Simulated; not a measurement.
**V_Rh (−3) in a 56-atom cell of MgRh2O4 (Fd-3m)**

How does the lattice of MgRh2O4 (Fd-3m) respond to V_Rh at charge −3, and which states lie at the filling edge? The model is a cell of 56 host atoms with 1 Rh taken out.

Main program and level: unnamed code; plane-wave PAW DFT, PBEsol; relaxation and single points of a defect supercell at fixed charge in a uniform background.

## Step 1: The starting structure

The cell holds 55 atoms: 8 Mg, 15 Rh and 32 O. Its edges and angles: a = 8.527 Å, b = 8.527 Å, c = 8.527 Å, α = 90.0°, β = 90.0°, γ = 90.0°. It derives from MgRh2O4 (space group Fd-3m). Nearest the centre at fractional (0.375, 0.125, 0.375): O41 at 2.04 Å, O44 at 2.04 Å, O54 at 2.04 Å, O36 at 2.04 Å, O28 at 2.04 Å, O32 at 2.04 Å, Rh10 at 3.01 Å, Rh16 at 3.01 Å. The cell carries charge −3.

Screening for the image-charge correction: ε∞ = 7.23, ε0 = 10.77, computed on the host (DFPT, PBEsol).

The cell's shortest repeat is 8.5 Å.

## Step 2: Relaxation, PBEsol

Each atom starts 0.05 Å or so off its site in a random direction: a symmetric start keeps its symmetry, and would miss off-centre moves and Jahn–Teller distortions. Forces are taken at the zone centre alone. The cell holds 3 electrons more than the neutral one, with a uniform background that keeps it neutral on the whole.

Contents of qm3.relax/input.yaml:

```yaml
crystal:
  lattice:
    - [8.52662362, 0.0, 0.0]
    - [0.0, 8.52662362, 0.0]
    - [0.0, 0.0, 8.52662362]
  atoms:
    - { symbol: Mg, position: [0.25, 0.25, 0.75] }
    - { symbol: Mg, position: [0.25, 0.75, 0.25] }
    - { symbol: Mg, position: [0.75, 0.25, 0.25] }
    - { symbol: Mg, position: [0.75, 0.75, 0.75] }
    - { symbol: Mg, position: [0.0, 0.0, 0.5] }
    - { symbol: Mg, position: [0.0, 0.5, 0.0] }
    - { symbol: Mg, position: [0.5, 0.0, 0.0] }
    - { symbol: Mg, position: [0.5, 0.5, 0.5] }
    - { symbol: Rh, position: [0.375, 0.375, 0.125] }
    - { symbol: Rh, position: [0.375, 0.875, 0.625] }
    - { symbol: Rh, position: [0.875, 0.375, 0.625] }
    - { symbol: Rh, position: [0.875, 0.875, 0.125] }
    - { symbol: Rh, position: [0.375, 0.625, 0.875] }
    - { symbol: Rh, position: [0.875, 0.125, 0.875] }
    - { symbol: Rh, position: [0.875, 0.625, 0.375] }
    - { symbol: Rh, position: [0.125, 0.375, 0.375] }
    - { symbol: Rh, position: [0.125, 0.875, 0.875] }
    - { symbol: Rh, position: [0.625, 0.375, 0.875] }
    - { symbol: Rh, position: [0.625, 0.875, 0.375] }
    - { symbol: Rh, position: [0.125, 0.125, 0.125] }
    - { symbol: Rh, position: [0.125, 0.625, 0.625] }
    - { symbol: Rh, position: [0.625, 0.125, 0.625] }
    - { symbol: Rh, position: [0.625, 0.625, 0.125] }
    - { symbol: O, position: [0.11403531, 0.38596469, 0.61403531] }
    - { symbol: O, position: [0.11403531, 0.88596469, 0.11403531] }
    - { symbol: O, position: [0.61403531, 0.38596469, 0.11403531] }
    - { symbol: O, position: [0.61403531, 0.88596469, 0.61403531] }
    - { symbol: O, position: [0.13596469, 0.13596469, 0.36403531] }
    - { symbol: O, position: [0.13596469, 0.63596469, 0.86403531] }
    - { symbol: O, position: [0.63596469, 0.13596469, 0.86403531] }
    - { symbol: O, position: [0.63596469, 0.63596469, 0.36403531] }
    - { symbol: O, position: [0.36403531, 0.36403531, 0.36403531] }
    - { symbol: O, position: [0.36403531, 0.86403531, 0.86403531] }
    - { symbol: O, position: [0.86403531, 0.36403531, 0.86403531] }
    - { symbol: O, position: [0.86403531, 0.86403531, 0.36403531] }
    - { symbol: O, position: [0.36403531, 0.13596469, 0.13596469] }
    - { symbol: O, position: [0.36403531, 0.63596469, 0.63596469] }
    - { symbol: O, position: [0.86403531, 0.13596469, 0.63596469] }
    - { symbol: O, position: [0.86403531, 0.63596469, 0.13596469] }
    - { symbol: O, position: [0.38596469, 0.38596469, 0.88596469] }
    - { symbol: O, position: [0.38596469, 0.88596469, 0.38596469] }
    - { symbol: O, position: [0.88596469, 0.38596469, 0.38596469] }
    - { symbol: O, position: [0.88596469, 0.88596469, 0.88596469] }
    - { symbol: O, position: [0.38596469, 0.11403531, 0.61403531] }
    - { symbol: O, position: [0.38596469, 0.61403531, 0.11403531] }
    - { symbol: O, position: [0.88596469, 0.11403531, 0.11403531] }
    - { symbol: O, position: [0.88596469, 0.61403531, 0.61403531] }
    - { symbol: O, position: [0.13596469, 0.36403531, 0.13596469] }
    - { symbol: O, position: [0.13596469, 0.86403531, 0.63596469] }
    - { symbol: O, position: [0.63596469, 0.36403531, 0.63596469] }
    - { symbol: O, position: [0.63596469, 0.86403531, 0.13596469] }
    - { symbol: O, position: [0.11403531, 0.11403531, 0.88596469] }
    - { symbol: O, position: [0.11403531, 0.61403531, 0.38596469] }
    - { symbol: O, position: [0.61403531, 0.11403531, 0.38596469] }
    - { symbol: O, position: [0.61403531, 0.61403531, 0.88596469] }
  host:
    repeats: [1, 1, 1]
    atoms:
      - { symbol: Mg, position: [0.25, 0.25, 0.75] }
      - { symbol: Mg, position: [0.25, 0.75, 0.25] }
      # ... 54 more atoms of the perfect host
total_charge: -3
basis:
  ecutwfc: 420
  xc_grid: 2
hamiltonian:
  xc: pbesol
kpoints:
  mp_grid: { grid: [1, 1, 1] }
scf:
  occupations: { method: fixed }
  max_iter: 60
output:
  forces: true
  charged_corrections:
    epsilon: 7.23
    static_epsilon: 10.77
    defect_position: [0.375, 0.125, 0.375]
relax:
  f_tol: 0.02
  max_steps: 80
  random_displacement: { amplitude: 0.05, seed: 7325 }
checkpoint:
  write: "../qm3.relax.run"
  compress: false
  write_wavefunctions: true
  write_every: 100000
```

Launch:

```bash
> dft run input.yaml --threads 4 --pin off --max-ram 6594MiB --backend cpu --events-out ev --progress --plain --runs-dir out
```

Numbers of over 12 decimals in the logs are rounded to 6 here.

What it wrote:

```text
[... repeated set-up lines and file paths are left out, and long positions are rounded to six places ...]
Engine: dft, aarch64-unknown-linux-gnu
Pseudopotentials: kind: paw
Pseudopotential: Mg, paw, valence charge 10, recommended cutoff 420 eV (normal), Mg.paw
Pseudopotential: Rh, paw, valence charge 17, recommended cutoff 420 eV (normal), Rh.paw
Pseudopotential: O, paw, valence charge 6, recommended cutoff 420 eV (normal), O.paw
Functional definition: PBEsol
  exchange = pbesol_x
  correlation = pbesol_c
Crystal: 55 atoms, lattice volume = 619.914 Å³
Basis set: ecut = 420 eV, 12149 PW (Γ), exchange–correlation on 120×120×120 points (8 copies of the dense FFT grid, shifted against one another)
Bands: 320, of which v1, the nominal top of the filled ones, is band 265 counted from 1 (264 counted from 0)
Symmetry: 1 space group operations
k-points: 1
Non-local potential: Mg, projectors of the file, l = 0: 3, l = 1: 2, l = 2: 1
Non-local potential: Rh, projectors of the file, l = 0: 3, l = 1: 2, l = 2: 2, l = 3: 1
Non-local potential: O, projectors of the file, l = 0: 2, l = 1: 2, l = 2: 1
PAW form: soft (Blöchl's): semilocal exchange-correlation on the pseudo side does not see the compensation charge
PAW frozen core: Mg, regenerated for the run's functional, and the local potential with it (the file was generated under x = pbe(κ = 0.804, μ = 0.219515), c = pbe(β = 0.066725))
PAW frozen core: Rh, regenerated for the run's functional, and the local potential with it (the file was generated under x = pbe(κ = 0.804, μ = 0.219515), c = pbe(β = 0.066725))
PAW frozen core: O, regenerated for the run's functional, and the local potential with it (the file was generated under x = pbe(κ = 0.804, μ = 0.219515), c = pbe(β = 0.066725))
PAW one-centre angular grid: Mg, 110 points (default); XC on 64 Gauss nodes
PAW one-centre angular grid: Rh, 590 points (default); XC on 64 Gauss nodes
PAW one-centre angular grid: O, 110 points (default); XC on 64 Gauss nodes
Initial density: superposition of atomic densities (neutral atoms scaled as one to the charged cell's electrons: chi_scale 0, normalization atom), corrected by the library's trained network
Initial wavefunctions: pseudopotential atomic-orbital guess
Functional: x = pbesol(κ = 0.804, μ = 0.123457), c = pbesol(β = 0.046)
SCF iter   1: F=—  HF=-128276.097547 eV  |F-HF|=—  |Δ(HF+E_count)|=         —  Δρ=2.77e-2  dr2=5.80e0  ethr=1.77e-3  ⟨swp⟩=5.0  Hψ=942  notcnv=0  defer=52
preconditioner: auto → Resta (q_TF=auto, 2.658 Å⁻¹)  ε∞=7.7  [insulator: Δε(μ)=0.391 eV  Ē_g=10.683 eV  n_scr=202 (ndim 8)  ℏωp=27.7 eV  f_vac=0.080  ε∞_Penn≈7.7]
SCF iter   2: F=—  HF=-128274.815448 eV  |F-HF|=—  |Δ(HF+E_count)|=    1.28e0  Δρ=1.63e-2  dr2=1.55e0  ethr=1.09e-3  ⟨swp⟩=2.0  Hψ=410  notcnv=0  defer=49
SCF iter   3: F=—  HF=-128274.792367 eV  |F-HF|=—  |Δ(HF+E_count)|=   2.31e-2  Δρ=9.96e-3  dr2=1.33e0  ethr=2.93e-4  ⟨swp⟩=3.0  Hψ=423  notcnv=0  defer=53
SCF iter   4: F=—  HF=-128274.648288 eV  |F-HF|=—  |Δ(HF+E_count)|=   1.44e-1  Δρ=4.26e-3  dr2=2.32e-1  ethr=2.51e-4  ⟨swp⟩=2.0  Hψ=356  notcnv=0  defer=53
SCF iter   5: F=—  HF=-128274.717359 eV  |F-HF|=—  |Δ(HF+E_count)|=   6.91e-2  Δρ=1.75e-2  dr2=3.14e0  ethr=4.37e-5  ⟨swp⟩=3.0  Hψ=394  notcnv=0  defer=53  recentre
SCF iter   6: F=—  HF=-128274.630776 eV  |F-HF|=—  |Δ(HF+E_count)|=   8.66e-2  Δρ=2.03e-3  dr2=2.33e-2  ethr=4.37e-5  ⟨swp⟩=3.0  Hψ=384  notcnv=0  defer=53
SCF iter   7: F=—  HF=-128274.628633 eV  |F-HF|=—  |Δ(HF+E_count)|=   2.14e-3  Δρ=1.28e-3  dr2=2.10e-2  ethr=4.39e-6  ⟨swp⟩=2.0  Hψ=356  notcnv=0  defer=53
SCF iter   8: F=—  HF=-128274.627875 eV  |F-HF|=—  |Δ(HF+E_count)|=   7.58e-4  Δρ=5.03e-4  dr2=1.59e-3  ethr=3.96e-6  ⟨swp⟩=2.0  Hψ=275  notcnv=0  defer=53
SCF iter   9: F=—  HF=-128274.626257 eV  |F-HF|=—  |Δ(HF+E_count)|=   1.62e-3  Δρ=4.53e-4  dr2=1.79e-3  ethr=2.99e-7  ⟨swp⟩=2.0  Hψ=411  notcnv=0  defer=51
SCF iter  10: F=—  HF=-128274.626203 eV  |F-HF|=—  |Δ(HF+E_count)|=   5.42e-5  Δρ=8.77e-5  dr2=6.00e-5  ethr=2.99e-7  ⟨swp⟩=2.0  Hψ=272  notcnv=0  defer=49
SCF iter  11: F=—  HF=-128274.626217 eV  |F-HF|=—  |Δ(HF+E_count)|=   1.42e-5  Δρ=6.71e-5  dr2=3.19e-5  ethr=1.13e-8  ⟨swp⟩=2.0  Hψ=438  notcnv=0  defer=49
SCF iter  12: F=-128274.626217 eV  HF=-128274.626217 eV  |F-HF|=4.04e-7  |Δ(HF+E_count)|=   5.16e-7  Δρ=2.33e-5  dr2=3.75e-6  ethr=1.89e-9  ⟨swp⟩=2.0  Hψ=1027  notcnv=0
SCF 1 converged in 12 iterations: F = -128274.626217 eV  dr2 = 3.75e-6
  greatest PAW one-centre occupation: 1.000 electrons in one spin orbital (limit 2), on the Mg atom at site 2 (counted from 0), in its partial waves of l = 0
relax step   1: F+E_penalty+E_count = -128274.62621690 eV  Δ(F+E_penalty+E_count) = +0.000e0 eV  max|allowed force component| = 3.506e0 eV/Å  Δτ_max = 0.0000 Å  (12 SCF iters, dr2 threshold 1.00e-5 eV, accepted)
[... the SCF cycles and remarks between the steps are left out from here to the last step ...]
relax step   2: F+E_penalty+E_count = -128276.92524246 eV  Δ(F+E_penalty+E_count) = -2.299e0 eV  max|allowed force component| = 9.040e-1 eV/Å  Δτ_max = 0.1744 Å  (9 SCF iters, dr2 threshold 1.00e-4 eV, accepted)
relax step   3: F+E_penalty+E_count = -128277.41543218 eV  Δ(F+E_penalty+E_count) = -4.902e-1 eV  max|allowed force component| = 2.509e-1 eV/Å  Δτ_max = 0.1405 Å  (8 SCF iters, dr2 threshold 5.11e-5 eV, accepted)
relax step   4: F+E_penalty+E_count = -128277.44799945 eV  Δ(F+E_penalty+E_count) = -3.257e-2 eV  max|allowed force component| = 3.305e-2 eV/Å  Δτ_max = 0.0241 Å  (8 SCF iters, dr2 threshold 4.18e-6 eV, accepted)
SCF iter   1: F=—  HF=-128277.450789 eV  |F-HF|=—  |Δ(HF+E_count)|=         —  Δρ=1.02e-3  dr2=1.25e-3  ethr=3.90e-6  ⟨swp⟩=5.0  Hψ=642  notcnv=0  defer=53
SCF iter   2: F=—  HF=-128277.450721 eV  |F-HF|=—  |Δ(HF+E_count)|=   6.86e-5  Δρ=5.18e-4  dr2=2.99e-4  ethr=2.36e-7  ⟨swp⟩=2.0  Hψ=407  notcnv=0  defer=53
SCF iter   3: F=—  HF=-128277.450736 eV  |F-HF|=—  |Δ(HF+E_count)|=   1.51e-5  Δρ=1.73e-4  dr2=1.23e-4  ethr=5.65e-8  ⟨swp⟩=2.0  Hψ=468  notcnv=0  defer=49
SCF iter   4: F=—  HF=-128277.450679 eV  |F-HF|=—  |Δ(HF+E_count)|=   5.71e-5  Δρ=3.21e-5  dr2=4.33e-6  ethr=2.32e-8  ⟨swp⟩=2.0  Hψ=439  notcnv=0  defer=49
SCF iter   5: F=—  HF=-128277.448819 eV  |F-HF|=—  |Δ(HF+E_count)|=   1.86e-3  Δρ=2.23e-5  dr2=2.90e-6  ethr=8.17e-10  ⟨swp⟩=2.0  Hψ=536  notcnv=0  defer=49
SCF iter   6: F=—  HF=-128277.448819 eV  |F-HF|=—  |Δ(HF+E_count)|=   1.27e-7  Δρ=9.15e-6  dr2=3.64e-7  ethr=5.47e-10  ⟨swp⟩=2.0  Hψ=409  notcnv=0  defer=49
SCF iter   7: F=—  HF=-128277.448819 eV  |F-HF|=—  |Δ(HF+E_count)|=   1.67e-7  Δρ=9.91e-6  dr2=8.29e-7  ethr=1.89e-11  ⟨swp⟩=4.0  Hψ=1027  notcnv=0  recentre
SCF iter   8: F=-128277.448819 eV  HF=-128277.448819 eV  |F-HF|=8.98e-9  |Δ(HF+E_count)|=   6.06e-8  Δρ=2.16e-6  dr2=3.25e-8  ethr=1.89e-11  ⟨swp⟩=3.0  Hψ=998  notcnv=0
SCF 5 converged in 8 iterations: F = -128277.448819 eV  dr2 = 3.25e-8
relax step   5: F+E_penalty+E_count = -128277.44881873 eV  Δ(F+E_penalty+E_count) = -8.193e-4 eV  max|allowed force component| = 5.645e-3 eV/Å  Δτ_max = 0.0063 Å  (8 SCF iters, accepted)
NSCF: frozen V_eff on 1 k-points
the band table was solved once a step of the walk had ended and its energy, with any forces and stress, was formed, with the checks that follow a solve (1198 applications of the Hamiltonian). They found nothing against the state; [...]
SCF converged after 8 iterations
Free energy (F): -128277.448819 eV
Harris-Foulkes:  -128277.448819 eV  (|F-HF|=8.98e-9)
Internal energy: -128277.448819 eV  (E = F + TS)
E sigma→0 (E₀):  -128277.448819 eV
Fermi energy:    12.233015 eV
--- Per-component energies (eV) ---
  E_band       = -5885.349550
  E_kinetic    = 14854.573683
  E_local      = -59404.946924  (includes V_loc(G=0)·N_el)
  E_nonlocal   = 7708.525507
  E_hartree    = 21935.442879
  E_xc         = -5880.136712
  E_vxc        = -7472.708809  (∫ρ·V_xc dr)
  E_paw        = -59995.380496  (= ΣΔE_a)
  E_vpaw       = -5441.769562  (= ΣTr[D̂ρ^β])
  E_aug_tail   = 0.095795  (compensation charges beyond the density's cutoff)
  E_ewald      = -47501.365658
  E_core_change = 5.743107  (= ΣΔE_core)
  E_smearing   = -0.000000  (= −TS)
  E_closure    = 0.000000  (closes the sum)
  E_deformation_potential = -54.217521  (in the stress; not in F)
  Σ components = -128277.448819   (vs F -128277.448819, Δ=0.00e0)
--- Forces (eV/Å), atoms counted from 1 ---
  atom   1  Mg     0.00017075    -0.00091733     0.00017802
  atom   2  Mg    -0.00009021    -0.00013199     0.00026580
  [... 7 atoms left out ...]
  atom  10  Rh     0.00564616     0.00430487    -0.00208868
  [... 5 atoms left out ...]
  atom  16  Rh     0.00423879    -0.00485261    -0.00479997
  [... 2 atoms left out ...]
  atom  19  Rh    -0.00472505     0.00386196     0.00450447
  atom  20  Rh     0.00263606     0.00541163     0.00413234
  [... 7 atoms left out ...]
  atom  28  O     -0.00239981    -0.00176305     0.00067865
  [... 3 atoms left out ...]
  atom  32  O      0.00267130     0.00318360     0.00087343
  [... 3 atoms left out ...]
  atom  36  O      0.00252470    -0.00123506    -0.00327337
  [... 4 atoms left out ...]
  atom  41  O     -0.00137209    -0.00321184    -0.00087788
  [... 2 atoms left out ...]
  atom  44  O     -0.00245753     0.00121373     0.00211241
  [... 9 atoms left out ...]
  atom  54  O      0.00307225     0.00187595    -0.00112956
  [... 1 atom left out ...]
  max |Σ_I F_I| component: 4.75e-5 eV/Å
--- Charged-cell corrections in eV (Makov–Payne, q = -3.000 e, ε = 10.770) ---
  F (periodic)     = -128277.448819  (uncorrected; the corrections below are reported, never added to it)
  E_corr1          = +2.002057  (monopole, q²α_M/2εL)
  F Makov-Payne    = -128275.446762  (F + E_corr1; no measured alignment; for a localised charge, not one spread in a band: unchecked)
  no potential alignment in this run, which stands beside a crystal: run the host's input off dft write-host-input, and read the two finished runs by dft place-levels (neither reads a slab, a wire or a sheet, whose cell leaves a vacuum)
--- Band table (eV) ---
  k-point 0: bands = ["-67.0540", "-67.0494", "-67.0494", "-67.0437", [... 312 left out ...] "19.6021", "19.6903", "19.6906", "19.8199"]
--- Relaxed structure (5 steps of the walk, 5 accepted, 0 SCFs on fresh bases) ---
  F+E_penalty+E_count = -128277.44881873 eV   max|allowed force component| = 5.645e-3 eV/Å
  atoms:
    - { symbol: Mg, position: [0.254127, 0.245686, 0.750530] }
    - { symbol: Mg, position: [0.254135, 0.748729, 0.253582] }
    [... 7 atoms left out ...]
    - { symbol: Rh, position: [0.374852, 0.875446, 0.623809] }
    [... 5 atoms left out ...]
    - { symbol: Rh, position: [0.125121, 0.374664, 0.374099] }
    [... 2 atoms left out ...]
    - { symbol: Rh, position: [0.624355, 0.875441, 0.374320] }
    - { symbol: Rh, position: [0.125137, 0.125147, 0.124614] }
    [... 7 atoms left out ...]
    - { symbol: O, position: [0.108035, 0.143739, 0.355546] }
    [... 3 atoms left out ...]
    - { symbol: O, position: [0.356045, 0.391708, 0.355560] }
    [... 3 atoms left out ...]
    - { symbol: O, position: [0.356062, 0.143707, 0.107570] }
    [... 4 atoms left out ...]
    - { symbol: O, position: [0.393423, 0.858405, 0.392876] }
    [... 2 atoms left out ...]
    - { symbol: O, position: [0.393441, 0.106375, 0.640898] }
    [... 9 atoms left out ...]
    - { symbol: O, position: [0.641410, 0.106366, 0.392892] }
    [... 1 atom left out ...]
```

It took 21 s on 4 threads of Arm Neoverse V2, shared host; peak memory 0.95 GiB; 77 s of CPU time.

Step by step:

```tsv
step	energy less that of the first step (eV)	largest force component (eV/Å)
1	0.0000	3.5063
2	-2.2990	0.9040
3	-2.7892	0.2509
4	-2.8218	0.0330
5	-2.8226	0.0056
```

The atoms that moved most (Å, from the sites as typed, ahead of the random displacement, the mean shift of all atoms taken out):

```tsv
atom	dx	dy	dz	length
O28	-0.236	0.066	-0.066	0.254
O44	0.066	-0.066	0.236	0.253
O32	-0.066	0.236	-0.066	0.253
O54	0.236	-0.066	0.066	0.253
O36	-0.066	0.066	-0.235	0.253
O41	0.066	-0.235	0.066	0.253
Mg3	0.011	-0.037	0.037	0.054
Mg2	0.037	-0.011	0.037	0.054
```

The largest force component ends at 0.0056 eV/Å, within the tolerance of 0.02 eV/Å. The energy fell by 2.82 eV, counted from the randomly displaced start.

The atoms nearest to the centre after the run:

```tsv
atom	distance (Å)
O44	2.278
O54	2.282
O41	2.284
O32	2.286
O28	2.288
O36	2.292
Rh22	3.004
Rh10	3.005
Rh19	3.008
Rh16	3.012
Rh9	3.015
Rh20	3.016
```

(Continued in part 2 of 2.)

[Logs are printed without paths, hosts, clocks, repeated set-up lines and the standing remarks that a program may print on its own settings, such as how far it seeks lower states.]

[Hosts, paths, dates, database ids (printed as entryN), source tags and the programs' standing remarks are cut or masked in the printed files.]

[A defect's name tells the site on which it was built; relaxed atoms can leave that site.]

[For some hosts the program warned that the k-mesh of the response run may be too coarse for force constants and the static dielectric constant; such warnings are not shown here.]
